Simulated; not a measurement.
# HfS2 (P-3m1): mode 4 Eu against carriers, fitted and tested on a withheld row

System: HfS2 (P-3m1), 2 S and 1 Hf in the cell. Cell as run: a = 3.606, b = 3.606, c = 5.768 Å, angles 90.0, 90.0, 120.0°, 3 atoms. From the study “Free carriers and the phonons of HfS2 (P-3m1)”.

Method: DFT PBE+D3(BJ), scalar-relativistic, plane waves, PAW; PAW set soft_1. Settings shared by all rows: cutoff 420 eV. At 2 and 10 × 10²⁰ cm⁻³ the coarser mesh moves the optical modes by up to 0.26 cm⁻¹, a measure of the error left by the mesh there. The response is adiabatic: the carriers follow the ions at once. Where they cannot, as for a zone-centre mode faster than their scattering, measured shifts differ, and line shapes are not given here. The background stands for dopants without their size, scattering or local bonds, and the cell is that of the neutral crystal, although carriers also change the volume at rest, which would shift the modes as well. In a polar crystal the carriers also screen the field of the longitudinal modes, often the largest effect; only modes without that field are treated here.

Electrons count positive and holes negative; without the LO-TO term; modes are tracked from the neutral crystal by their patterns, and those within 0.3 cm⁻¹ of each other stand once; the cell of the neutral crystal is kept and the atoms are relaxed where symmetry leaves them free; all runs use 26×26×12 k points and Fermi-Dirac smearing of 0.03 eV.

Results; the value marked ? is withheld:

| carriers (10²⁰ cm⁻³) | mode 4 Eu (cm⁻¹) |
| --- | --- |
| 0 | 151.28 |
| 1 | 152.68 |
| 2 | 154.01 |
| 4 | 156.53 |
| 6 | ? |
| 10 | 163.22 |
| 15 | 168.12 |

**Question.** Fit the rows given and predict the mode 4 Eu at carriers = 6 10²⁰ cm⁻³.

**Law.** No simple law fixes the shift; it is smooth in the density once the band edge is well sampled, so an empirical parabola is fitted to the doped rows. In symbols, ω = c0 + c1 x + c2 x², x in 10²⁰ cm⁻³, with mode 4 Eu in cm⁻¹.

**Fit.** Least squares on 5 rows gives c0 = 151.397, c1 = 1.3296 and c2 = -0.01437.

| carriers (10²⁰ cm⁻³) | computed | fit | computed − fit |
| --- | --- | --- | --- |
| 1 | 152.68 | 152.712 | -0.032 |
| 2 | 154.01 | 153.999 | 0.011 |
| 4 | 156.53 | 156.485 | 0.045 |
| 10 | 163.22 | 163.256 | -0.036 |
| 15 | 168.12 | 168.108 | 0.012 |

At x = 4 the slope c1 + 2 c2 x is 1.21 cm⁻¹ for each 10²⁰ cm⁻³.

**Prediction.** At carriers = 6 10²⁰ cm⁻³ the law predicts 158.857 cm⁻¹. The computed value is 158.89 cm⁻¹, 0.033 above the prediction (under 0.1 % of it). The row lies between fitted rows, so this is an interpolation. The miss is about equal to the rms residual of the fit, 0.030.

Wall times in the study that this comes from, which may hold more runs than are used here (PBE+D3(BJ), HfS2, 3 atoms, cutoff 420 eV), all on 8 threads of Arm Neoverse V2, shared host:

| run | charge | k-mesh | runs | wall time |
| --- | --- | --- | --- | --- |
| cell relaxation | 0 | 9×9×6 | 2 | 3.5 to 7.7 s each |
| relaxation of atoms | -0.097432 to 0 | 26×26×12 | 7 | 27 to 32 s each |
| DFPT phonons | -0.097432 to 0 | 21×21×10 to 26×26×12 | 9 | 2.2 to 4.3 min each |

[Hosts, paths, dates, database ids (printed as entryN), source tags and the programs' standing remarks are cut or masked in the printed files.]
